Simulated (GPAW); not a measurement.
**FeB (Cmcm): the B K absorption edge**

Aim: the dependence of the B K near-edge features of FeB (Cmcm) on volume.

Main program and level: GPAW 26.7.0; X-ray absorption from dipole matrix elements to empty bands, plane-wave PAW LDA.

Report form: the programs' logs are mostly left out.

**1. Set-up**

It takes space group Cmcm (No. 63, orthorhombic). The conventional cell has a = 2.905 Å, b = 7.584 Å, c = 2.921 Å, α = 90.00°, β = 90.00°, γ = 90.00°. Nearest to Fe lie 7 B at 2.15 to 2.18 Å. Nearest to B lie 2 B at 1.78 Å and 7 Fe at 2.15 to 2.18 Å. Farther neighbours are not listed.

**2. The field without a hole**

A plain self-consistent run shows whether there is a gap and which moments survive; both decide the set-up of the core-hole run.

Input file scf.py:

```python
import numpy as np
from ase import Atoms
from ase.parallel import parprint, paropen
from gpaw import GPAW, PW, FermiDirac, Mixer, MixerDif, setup_paths
from gpaw.test import gen
setup_paths.insert(0, '.')
gen('B', name='nch1s', xcname='LDA', corehole=(1, 0, 0), write_xml=True)
from gpaw.mpi import world
world.barrier()

atoms = Atoms('Fe2B2',
    cell=[[1.45245122, -3.79189529, 0],
     [1.45245122, 3.79189529, 0],
     [0, 0, 2.92077102]],
    scaled_positions=[[0.14576986, 0.85423014, 0.25],
     [0.85423014, 0.14576986, 0.75],
     [0.43339026, 0.56660974, 0.25],
     [0.56660974, 0.43339026, 0.75]],
    magmoms=[4.0, 4.0, 0.0, 0.0],
    pbc=True)
atoms.calc = calc = GPAW(legacy_gpaw=True, mode=PW(430, force_complex_dtype=True), xc='LDA', setups={2: 'nch1s'},
    kpts={'size': (9, 9, 8), 'gamma': True}, occupations=FermiDirac(0.05),
    charge=0, mixer=MixerDif(0.05, 8, 50), maxiter=150,
    convergence={'density': 0.0001, 'eigenstates': 1e-6}, txt='scf.txt')
energy = atoms.get_potential_energy() + calc.get_reference_energy()
ef = calc.get_fermi_level()
out = dict(energy=energy, fermi=ef, forces=atoms.get_forces().tolist(), magmoms=atoms.get_magnetic_moments().tolist())
parprint(f'all-electron energy {energy:.4f} eV, Fermi level {ef:.4f} eV')
ev = np.array([[calc.get_eigenvalues(k, s) for k in range(len(calc.get_ibz_k_points()))] for s in range(calc.get_number_of_spins())])
out['homo'], out['lumo'], out['counts'] = ev[ev < ef].max(), ev[ev > ef].min(), sorted(set((ev < ef).sum((0, 2)).tolist()))
out['filled'] = (ev[:, 0] < ef).sum(1).tolist()
import json
with paropen('out.json', 'w') as f:
    json.dump(out, f)
```

On the command line:

```
$ OMP_NUM_THREADS=1 mpirun -n 4 gpaw python scf.py
```

It took 42 s on 4 MPI ranks of Arm Neoverse V1, shared host; peak memory 0.24 GiB.

The mesh shows no gap, so the system is treated as a metal and the core electron is put at the Fermi level (neutral cell).

Site moments (μB): 1.39, 1.39, -0.02, -0.02.

**3. Supercell without a hole, the energy reference**

The photon energy needs a difference of total energies, so the cell and mesh of the coming hole run are first run without a hole.

Edit scf.py of step 2 so:

```diff
@@ -10,14 +10,26 @@
 
-atoms = Atoms('Fe2B2',
-    cell=[[1.45245122, -3.79189529, 0],
-     [1.45245122, 3.79189529, 0],
-     [0, 0, 2.92077102]],
-    scaled_positions=[[0.14576986, 0.85423014, 0.25],
-     [0.85423014, 0.14576986, 0.75],
-     [0.43339026, 0.56660974, 0.25],
-     [0.56660974, 0.43339026, 0.75]],
-    magmoms=[4.0, 4.0, 0.0, 0.0],
+atoms = Atoms('Fe8B8',
+    cell=[[1.45245122, -3.79189529, 2.92077102],
+     [1.45245122, 3.79189529, 2.92077102],
+     [-5.80980488, 0, 0]],
+    scaled_positions=[[0.77076986, 0.47923014, 0.8125],
+     [0.27076986, 0.97923014, 0.0625],
+     [0.77076986, 0.47923014, 0.3125],
+     [0.27076986, 0.97923014, 0.5625],
+     [0.72923014, 0.02076986, 0.9375],
+     [0.22923014, 0.52076986, 0.1875],
+     [0.72923014, 0.02076986, 0.4375],
+     [0.22923014, 0.52076986, 0.6875],
+     [0.05839026, 0.19160974, 0.8125],
+     [0.55839026, 0.69160974, 0.0625],
+     [0.05839026, 0.19160974, 0.3125],
+     [0.55839026, 0.69160974, 0.5625],
+     [0.44160974, 0.30839026, 0.9375],
+     [0.94160974, 0.80839026, 0.1875],
+     [0.44160974, 0.30839026, 0.4375],
+     [0.94160974, 0.80839026, 0.6875]],
+    magmoms=[4.0, 4.0, 4.0, 4.0, 4.0, 4.0, 4.0, 4.0, 0.0, 0.0, 0.0, 0.0, 0.0, 0.0, 0.0, 0.0],
     pbc=True)
-atoms.calc = calc = GPAW(legacy_gpaw=True, mode=PW(430, force_complex_dtype=True), xc='LDA', setups={2: 'nch1s'},
-    kpts={'size': (9, 9, 8), 'gamma': True}, occupations=FermiDirac(0.05),
+atoms.calc = calc = GPAW(legacy_gpaw=True, mode=PW(430, force_complex_dtype=True), xc='LDA', setups={8: 'nch1s'},
+    kpts={'size': (4, 4, 4), 'gamma': True}, occupations=FermiDirac(0.1),
     charge=0, mixer=MixerDif(0.05, 8, 50), maxiter=150,
```

Wall time 4.3 min (4 MPI ranks); peak memory 0.43 GiB; 17 min of CPU time.

Reference energy: -281911.871 eV with the cores included.

**4. Spectrum with XCH, B atom 3**

The holes are 5.0 Å apart. In GPAW the data set carries the hole's charge, so charge=0 means a charged cell and charge=-1 a neutral one. The excited electron is kept in the cell, where it fills the lowest empty states and screens the hole. After the field has converged, empty bands are computed with the density fixed and the dipole matrix elements are summed.

The absorber has 2 B at 1.78 Å, 4 Fe at 2.15 Å, 2 Fe at 2.17 Å and 1 Fe at 2.18 Å (9-fold, site symmetry m2m).

Input file xas.py:

```python
import numpy as np
from ase import Atoms
from ase.parallel import parprint, paropen
from gpaw import GPAW, PW, FermiDirac, Mixer, MixerDif, setup_paths
from gpaw.test import gen
setup_paths.insert(0, '.')
gen('B', name='fch1s', xcname='LDA', corehole=(1, 0, 1), write_xml=True)
from gpaw.mpi import world
world.barrier()

atoms = Atoms('Fe8B8',
    cell=[[1.45245122, -3.79189529, 2.92077102],
     [1.45245122, 3.79189529, 2.92077102],
     [-5.80980488, 0, 0]],
    scaled_positions=[[0.77076986, 0.47923014, 0.8125],
     [0.27076986, 0.97923014, 0.0625],
     [0.77076986, 0.47923014, 0.3125],
     [0.27076986, 0.97923014, 0.5625],
     [0.72923014, 0.02076986, 0.9375],
     [0.22923014, 0.52076986, 0.1875],
     [0.72923014, 0.02076986, 0.4375],
     [0.22923014, 0.52076986, 0.6875],
     [0.05839026, 0.19160974, 0.8125],
     [0.55839026, 0.69160974, 0.0625],
     [0.05839026, 0.19160974, 0.3125],
     [0.55839026, 0.69160974, 0.5625],
     [0.44160974, 0.30839026, 0.9375],
     [0.94160974, 0.80839026, 0.1875],
     [0.44160974, 0.30839026, 0.4375],
     [0.94160974, 0.80839026, 0.6875]],
    magmoms=[4.0, 4.0, 4.0, 4.0, 4.0, 4.0, 4.0, 4.0, 0.0, 0.0, 0.0, 0.0, 0.0, 0.0, 0.0, 0.0],
    pbc=True)
atoms.calc = calc = GPAW(legacy_gpaw=True, mode=PW(430, force_complex_dtype=True), xc='LDA', setups={8: 'fch1s'},
    kpts={'size': (4, 4, 4), 'gamma': True}, occupations=FermiDirac(0.1),
    charge=-1, mixer=MixerDif(0.05, 8, 50), maxiter=150,
    convergence={'density': 0.0001, 'eigenstates': 1e-6}, txt='scf.txt')
energy = atoms.get_potential_energy() + calc.get_reference_energy()
ef = calc.get_fermi_level()
out = dict(energy=energy, fermi=ef, forces=atoms.get_forces().tolist(), magmoms=atoms.get_magnetic_moments().tolist())
parprint(f'all-electron energy {energy:.4f} eV, Fermi level {ef:.4f} eV')
ev = np.array([[calc.get_eigenvalues(k, s) for k in range(len(calc.get_ibz_k_points()))] for s in range(calc.get_number_of_spins())])
out['homo'], out['lumo'], out['counts'] = ev[ev < ef].max(), ev[ev > ef].min(), sorted(set((ev < ef).sum((0, 2)).tolist()))
out['filled'] = (ev[:, 0] < ef).sum(1).tolist()

from ase.units import Ha
from gpaw.xas import dipole_matrix_elements
nb = int(calc.get_number_of_electrons() / 2) + 120
top, nb = nb, nb + 8 + nb // 12
nscf = calc.fixed_density(kpts={'size': (5, 5, 4), 'gamma': True}, nbands=nb,
    convergence={'bands': top, 'eigenstates': 5e-3}, maxiter=60, txt='nscf.txt')
cell = atoms.cell.array
ops = [cell.T @ U.T @ np.linalg.inv(cell.T) for U in nscf.wfs.kd.symmetry.op_scc]
E = np.arange(-6, 34, 0.1)
fwhm = np.interp(E, [4, 25], [0.9, 3.5])
Y, X, zero, highest = 0, 0, 1e9, 1e9
for spin in range(nscf.get_number_of_spins()):
    wfs = nscf.wfs
    mine = wfs.bd.get_slice()  # this rank's bands
    A = dipole_matrix_elements(wfs.setups[8])
    eps = np.zeros((wfs.kd.nibzkpts, nb))
    d = np.zeros((3, A.shape[1], wfs.kd.nibzkpts, nb), complex)
    for kpt in wfs.kpt_u:
        if kpt.s == spin and 8 in kpt.P_ani:
            eps[kpt.k, mine] = kpt.eps_n * Ha
            d[:, :, kpt.k, mine] = (kpt.weight * wfs.nspins / 2) ** 0.5 * np.inner(A, kpt.P_ani[8])
    world.sum(eps)
    world.sum(d)
    T = np.einsum('amkn,bmkn->abkn', d, d.conj()).real
    T = sum(np.einsum('ai,ijkn,bj->abkn', R, T, R) for R in ops) / len(ops)
    empty = eps > ef
    zero, highest = min(zero, eps[empty].min()), min(highest, eps[:, top - 1].min())
    lines = [(eps, T, empty)] if spin == 0 else lines + [(eps, T, empty)]
for eps, T, empty in lines:
    f = np.einsum('aakn->akn', T).reshape(3, -1)
    x = eps.ravel() - zero
    w = np.interp(x, E, fwhm) / 2.35482
    g = np.exp(-0.5 * ((E[:, None] - x) / w) ** 2) / (w * (2 * np.pi) ** 0.5)
    Y = Y + (f * empty.ravel()) @ g.T
    X = X + (f * ~empty.ravel()) @ g.T
out.update(E=E.round(2).tolist(), xas=Y.tolist(), xes=X.tolist(), zero=zero, valid=highest - zero, nk=len(eps), nb=nb)
for i in range(0, len(E), 10):
    parprint(f'{E[i]:7.2f}', *(f'{v:10.3e}' for v in Y[:, i]))
import json
with paropen('out.json', 'w') as f:
    json.dump(out, f)
```

On the command line:

```
$ OMP_NUM_THREADS=1 mpirun -n 4 gpaw python xas.py
```

The job ended after 7.3 min (4 MPI ranks; peak memory 0.77 GiB).

The B K spectrum, B atom 3, excited-electron core hole (neutral cell) (energy from the lowest empty level; intensity scaled to a mean of 1 over the first 20 eV; polarised curves are means over the symmetry-equivalent atoms):

| E (eV) | isotropic | ε ∥ x | ε ∥ y | ε ∥ z |
| --- | --- | --- | --- | --- |
| -2.0 | 0.00 | 0.00 | 0.00 | 0.00 |
| -1.5 | 0.00 | 0.00 | 0.00 | 0.00 |
| -1.0 | 0.00 | 0.00 | 0.00 | 0.00 |
| -0.5 | 0.07 | 0.06 | 0.07 | 0.08 |
| 0.0 | 0.38 | 0.33 | 0.33 | 0.48 |
| 0.5 | 0.79 | 0.62 | 0.68 | 1.06 |
| 1.0 | 1.04 | 0.81 | 1.02 | 1.28 |
| 1.5 | 1.17 | 1.06 | 1.23 | 1.21 |
| 2.0 | 1.35 | 1.42 | 1.53 | 1.10 |
| 2.5 | 1.43 | 1.69 | 1.86 | 0.75 |
| 3.0 | 1.41 | 1.96 | 1.85 | 0.42 |
| 3.5 | 1.27 | 2.31 | 1.29 | 0.22 |
| 4.0 | 1.17 | 2.62 | 0.75 | 0.15 |
| 4.5 | 0.94 | 2.26 | 0.46 | 0.11 |
| 5.0 | 0.79 | 1.90 | 0.35 | 0.12 |
| 5.5 | 0.77 | 1.65 | 0.36 | 0.31 |
| 6.0 | 0.86 | 1.10 | 0.55 | 0.93 |
| 6.5 | 1.19 | 0.56 | 1.04 | 1.98 |
| 7.0 | 1.51 | 0.24 | 1.65 | 2.63 |
| 7.5 | 1.43 | 0.12 | 1.86 | 2.30 |
| 8.0 | 1.17 | 0.12 | 1.67 | 1.73 |
| 8.5 | 1.11 | 0.17 | 1.55 | 1.62 |
| 9.0 | 1.18 | 0.26 | 1.62 | 1.66 |
| 9.5 | 1.21 | 0.41 | 1.71 | 1.52 |
| 10.0 | 1.22 | 0.63 | 1.68 | 1.35 |
| 10.5 | 1.25 | 0.88 | 1.51 | 1.36 |
| 11.0 | 1.24 | 1.04 | 1.23 | 1.45 |
| 11.5 | 1.15 | 1.07 | 0.94 | 1.43 |
| 12.0 | 1.02 | 1.02 | 0.74 | 1.30 |
| 12.5 | 0.95 | 1.00 | 0.67 | 1.18 |
| 13.0 | 0.93 | 0.99 | 0.68 | 1.13 |
| 13.5 | 0.92 | 0.96 | 0.71 | 1.10 |
| 14.0 | 0.88 | 0.88 | 0.73 | 1.03 |
| 14.5 | 0.82 | 0.81 | 0.73 | 0.91 |
| 15.0 | 0.77 | 0.80 | 0.73 | 0.78 |
| 15.5 | 0.76 | 0.84 | 0.75 | 0.68 |
| 16.0 | 0.78 | 0.92 | 0.77 | 0.65 |
| 16.5 | 0.80 | 0.96 | 0.77 | 0.66 |
| 17.0 | 0.79 | 0.95 | 0.74 | 0.68 |
| 17.5 | 0.76 | 0.90 | 0.68 | 0.68 |
| 18.0 | 0.70 | 0.84 | 0.61 | 0.66 |
| 18.5 | 0.65 | 0.80 | 0.53 | 0.63 |
| 19.0 | 0.62 | 0.76 | 0.48 | 0.61 |
| 19.5 | 0.59 | 0.71 | 0.45 | 0.60 |
| 20.0 | 0.56 | 0.65 | 0.43 | 0.60 |
| 20.5 | 0.52 | 0.55 | 0.43 | 0.59 |
| 21.0 | 0.47 | 0.45 | 0.42 | 0.55 |
| 21.5 | 0.42 | 0.35 | 0.41 | 0.50 |
| 22.0 | 0.37 | 0.28 | 0.40 | 0.43 |
| 22.5 | 0.34 | 0.24 | 0.40 | 0.37 |
| 23.0 | 0.32 | 0.24 | 0.40 | 0.33 |
| 23.5 | 0.32 | 0.26 | 0.40 | 0.30 |
| 24.0 | 0.33 | 0.30 | 0.41 | 0.28 |
| 24.5 | 0.35 | 0.35 | 0.43 | 0.28 |
| 25.0 | 0.37 | 0.39 | 0.44 | 0.28 |
| 25.5 | 0.39 | 0.42 | 0.46 | 0.29 |
| 26.0 | 0.41 | 0.44 | 0.48 | 0.31 |
| 26.5 | 0.43 | 0.47 | 0.51 | 0.33 |
| 27.0 | 0.46 | 0.49 | 0.54 | 0.36 |
| 27.5 | 0.49 | 0.51 | 0.57 | 0.39 |
| 28.0 | 0.52 | 0.54 | 0.59 | 0.43 |
| 28.5 | 0.55 | 0.57 | 0.61 | 0.46 |
| 29.0 | 0.57 | 0.60 | 0.63 | 0.49 |
| 29.5 | 0.58 | 0.61 | 0.63 | 0.52 |
| 30.0 | 0.58 | 0.61 | 0.61 | 0.53 |
| 30.5 | 0.57 | 0.59 | 0.59 | 0.54 |
| 31.0 | 0.55 | 0.57 | 0.56 | 0.53 |
| 31.5 | 0.53 | 0.54 | 0.54 | 0.51 |

Main maxima below 24 eV (height): 2.7 eV (1.44), 7.1 eV (1.52), 10.7 eV (1.25) and 16.7 eV (0.80). A K edge sees empty p states on the absorber.

The total-energy difference is 185.49 eV. The functional leaves an error in such absolute values: in the free atom LDA prices this hole 2.2 eV below PBE (computed apart), and PBE is itself good to a few eV.

**5. Reference energy of the supercell**

The cell changes for the next run, so it gets a reference energy of its own.

The cell differs from the one that the last finished run ended in (a 5.002 → 4.847 Å, b 5.002 → 4.847 Å, c 5.810 → 5.630 Å).

Edit scf.py of step 3 so:

```diff
@@ -11,5 +11,5 @@
 atoms = Atoms('Fe8B8',
-    cell=[[1.45245122, -3.79189529, 2.92077102],
-     [1.45245122, 3.79189529, 2.92077102],
-     [-5.80980488, 0, 0]],
+    cell=[[1.40750092, -3.67454413, 2.83037931],
+     [1.40750092, 3.67454413, 2.83037931],
+     [-5.63000367, 0, 0]],
     scaled_positions=[[0.77076986, 0.47923014, 0.8125],
```

On the command line:

```
$ OMP_NUM_THREADS=1 mpirun -n 4 gpaw python scf.py
```

The job ended after 2.4 min (4 MPI ranks; peak memory 0.43 GiB).

Reference energy: -281912.051 eV with the cores included.

**6. Spectrum with XCH, B atom 3**

Shorter bonds are expected to push antibonding states and scattering resonances up, and longer ones down; the cell is scaled to test that.

Changed against the first core-hole run: volume scale from 1 to 0.91.

Edit xas.py of step 4 so:

```diff
@@ -11,5 +11,5 @@
 atoms = Atoms('Fe8B8',
-    cell=[[1.45245122, -3.79189529, 2.92077102],
-     [1.45245122, 3.79189529, 2.92077102],
-     [-5.80980488, 0, 0]],
+    cell=[[1.40750092, -3.67454413, 2.83037931],
+     [1.40750092, 3.67454413, 2.83037931],
+     [-5.63000367, 0, 0]],
     scaled_positions=[[0.77076986, 0.47923014, 0.8125],
@@ -46,5 +46,5 @@
 from gpaw.xas import dipole_matrix_elements
-nb = int(calc.get_number_of_electrons() / 2) + 120
+nb = int(calc.get_number_of_electrons() / 2) + 113
 top, nb = nb, nb + 8 + nb // 12
-nscf = calc.fixed_density(kpts={'size': (5, 5, 4), 'gamma': True}, nbands=nb,
+nscf = calc.fixed_density(kpts={'size': (5, 5, 5), 'gamma': True}, nbands=nb,
     convergence={'bands': top, 'eigenstates': 5e-3}, maxiter=60, txt='nscf.txt')
```

On the command line:

```
$ OMP_NUM_THREADS=1 mpirun -n 4 gpaw python xas.py
```

Run time: 7.9 min. Hardware: 4 MPI ranks; peak memory 0.85 GiB; 32 min of CPU time.

| E (eV) | first run | this run |
| --- | --- | --- |
| -2.0 | 0.00 | 0.00 |
| -1.0 | 0.00 | 0.00 |
| 0.0 | 0.38 | 0.37 |
| 1.0 | 1.04 | 0.95 |
| 2.0 | 1.35 | 1.21 |
| 3.0 | 1.41 | 1.41 |
| 4.0 | 1.17 | 1.27 |
| 5.0 | 0.79 | 0.95 |
| 6.0 | 0.86 | 0.74 |
| 7.0 | 1.51 | 0.97 |
| 8.0 | 1.17 | 1.42 |
| 9.0 | 1.18 | 1.09 |
| 10.0 | 1.22 | 1.15 |
| 11.0 | 1.24 | 1.18 |
| 12.0 | 1.02 | 1.16 |
| 13.0 | 0.93 | 0.99 |
| 14.0 | 0.88 | 0.90 |
| 15.0 | 0.77 | 0.86 |
| 16.0 | 0.78 | 0.80 |
| 17.0 | 0.79 | 0.77 |
| 18.0 | 0.70 | 0.78 |
| 19.0 | 0.62 | 0.75 |
| 20.0 | 0.56 | 0.66 |
| 21.0 | 0.47 | 0.59 |
| 22.0 | 0.37 | 0.53 |
| 23.0 | 0.32 | 0.44 |
| 24.0 | 0.33 | 0.36 |
| 25.0 | 0.37 | 0.34 |
| 26.0 | 0.41 | 0.36 |
| 27.0 | 0.46 | 0.39 |
| 28.0 | 0.52 | 0.43 |
| 29.0 | 0.57 | 0.47 |
| 30.0 | 0.58 | 0.53 |
| 31.0 | 0.55 | 0.57 |

This run also has another mesh (5×5×5 against 5×5×4), so the 15 % r.m.s. difference can't be laid on the changed setting alone. The highest intensity below 16 eV goes from 7.1 eV (1.52) to 7.9 eV (1.43).

The photon energy of the zero moves by -0.15 eV.

**7. Reference energy of the supercell**

The cell differs from the one that the last finished run ended in (a 4.847 → 4.900 Å, b 4.847 → 4.900 Å, c 5.630 → 5.691 Å).

Edit scf.py of step 5 so:

```diff
@@ -11,5 +11,5 @@
 atoms = Atoms('Fe8B8',
-    cell=[[1.40750092, -3.67454413, 2.83037931],
-     [1.40750092, 3.67454413, 2.83037931],
-     [-5.63000367, 0, 0]],
+    cell=[[1.42280104, -3.71448795, 2.86114672],
+     [1.42280104, 3.71448795, 2.86114672],
+     [-5.69120415, 0, 0]],
     scaled_positions=[[0.77076986, 0.47923014, 0.8125],
```

On the command line:

```
$ OMP_NUM_THREADS=1 mpirun -n 4 gpaw python scf.py
```

Wall time 3.7 min (4 MPI ranks); peak memory 0.42 GiB; 15 min of CPU time.

Reference energy: -281912.236 eV with the cores included.

**8. Spectrum with XCH, B atom 3**

Changed against the first core-hole run: volume scale from 1 to 0.94.

Edit xas.py of step 6 so:

```diff
@@ -11,5 +11,5 @@
 atoms = Atoms('Fe8B8',
-    cell=[[1.40750092, -3.67454413, 2.83037931],
-     [1.40750092, 3.67454413, 2.83037931],
-     [-5.63000367, 0, 0]],
+    cell=[[1.42280104, -3.71448795, 2.86114672],
+     [1.42280104, 3.71448795, 2.86114672],
+     [-5.69120415, 0, 0]],
     scaled_positions=[[0.77076986, 0.47923014, 0.8125],
@@ -46,3 +46,3 @@
 from gpaw.xas import dipole_matrix_elements
-nb = int(calc.get_number_of_electrons() / 2) + 113
+nb = int(calc.get_number_of_electrons() / 2) + 115
 top, nb = nb, nb + 8 + nb // 12
```

On the command line:

```
$ OMP_NUM_THREADS=1 mpirun -n 4 gpaw python xas.py
```

The job ended after 8.1 min (4 MPI ranks; peak memory 0.86 GiB).

| E (eV) | first run | this run |
| --- | --- | --- |
| -2.0 | 0.00 | 0.00 |
| -1.0 | 0.00 | 0.00 |
| 0.0 | 0.38 | 0.38 |
| 1.0 | 1.04 | 0.98 |
| 2.0 | 1.35 | 1.26 |
| 3.0 | 1.41 | 1.42 |
| 4.0 | 1.17 | 1.25 |
| 5.0 | 0.79 | 0.88 |
| 6.0 | 0.86 | 0.74 |
| 7.0 | 1.51 | 1.18 |
| 8.0 | 1.17 | 1.36 |
| 9.0 | 1.18 | 1.09 |
| 10.0 | 1.22 | 1.18 |
| 11.0 | 1.24 | 1.20 |
| 12.0 | 1.02 | 1.13 |
| 13.0 | 0.93 | 0.95 |
| 14.0 | 0.88 | 0.89 |
| 15.0 | 0.77 | 0.84 |
| 16.0 | 0.78 | 0.78 |
| 17.0 | 0.79 | 0.77 |
| 18.0 | 0.70 | 0.78 |
| 19.0 | 0.62 | 0.70 |
| 20.0 | 0.56 | 0.62 |
| 21.0 | 0.47 | 0.56 |
| 22.0 | 0.37 | 0.48 |
| 23.0 | 0.32 | 0.38 |
| 24.0 | 0.33 | 0.33 |
| 25.0 | 0.37 | 0.34 |
| 26.0 | 0.41 | 0.37 |
| 27.0 | 0.46 | 0.41 |
| 28.0 | 0.52 | 0.45 |
| 29.0 | 0.57 | 0.51 |
| 30.0 | 0.58 | 0.56 |
| 31.0 | 0.55 | 0.58 |

This run also has another mesh (5×5×5 against 5×5×4), so the 10 % r.m.s. difference can't be laid on the changed setting alone. The highest intensity below 16 eV goes from 7.1 eV (1.52) to 7.6 eV (1.46).

The photon energy of the zero moves by -0.10 eV.

**9. Reference energy of the supercell**

The cell differs from the one that the last finished run ended in (a 4.900 → 4.951 Å, b 4.900 → 4.951 Å, c 5.691 → 5.751 Å).

Edit scf.py of step 7 so:

```diff
@@ -11,5 +11,5 @@
 atoms = Atoms('Fe8B8',
-    cell=[[1.42280104, -3.71448795, 2.86114672],
-     [1.42280104, 3.71448795, 2.86114672],
-     [-5.69120415, 0, 0]],
+    cell=[[1.43777899, -3.7535907, 2.89126627],
+     [1.43777899, 3.7535907, 2.89126627],
+     [-5.75111597, 0, 0]],
     scaled_positions=[[0.77076986, 0.47923014, 0.8125],
```

On the command line:

```
$ OMP_NUM_THREADS=1 mpirun -n 4 gpaw python scf.py
```

Wall time 3.2 min (4 MPI ranks); peak memory 0.43 GiB.

Reference energy: -281912.167 eV with the cores included.

(Continued in part 2 of 2.)

[Logs are printed without paths, hosts, clocks, repeated set-up lines and the standing remarks that a program may print on its own settings, such as how far it seeks lower states.]

[Hosts, paths, dates, database ids (printed as entryN), source tags and the programs' standing remarks are cut or masked in the printed files.]

[Lists of maxima count a maximum above −3 eV only where it reaches 4 % of the highest in the window and stands out from its surroundings by 2 % of it (1.5 % where it reaches 55 %); shoulders and weaker maxima are passed over, and of the rest the first, up to two pre-edge ones and the few strongest are named.]
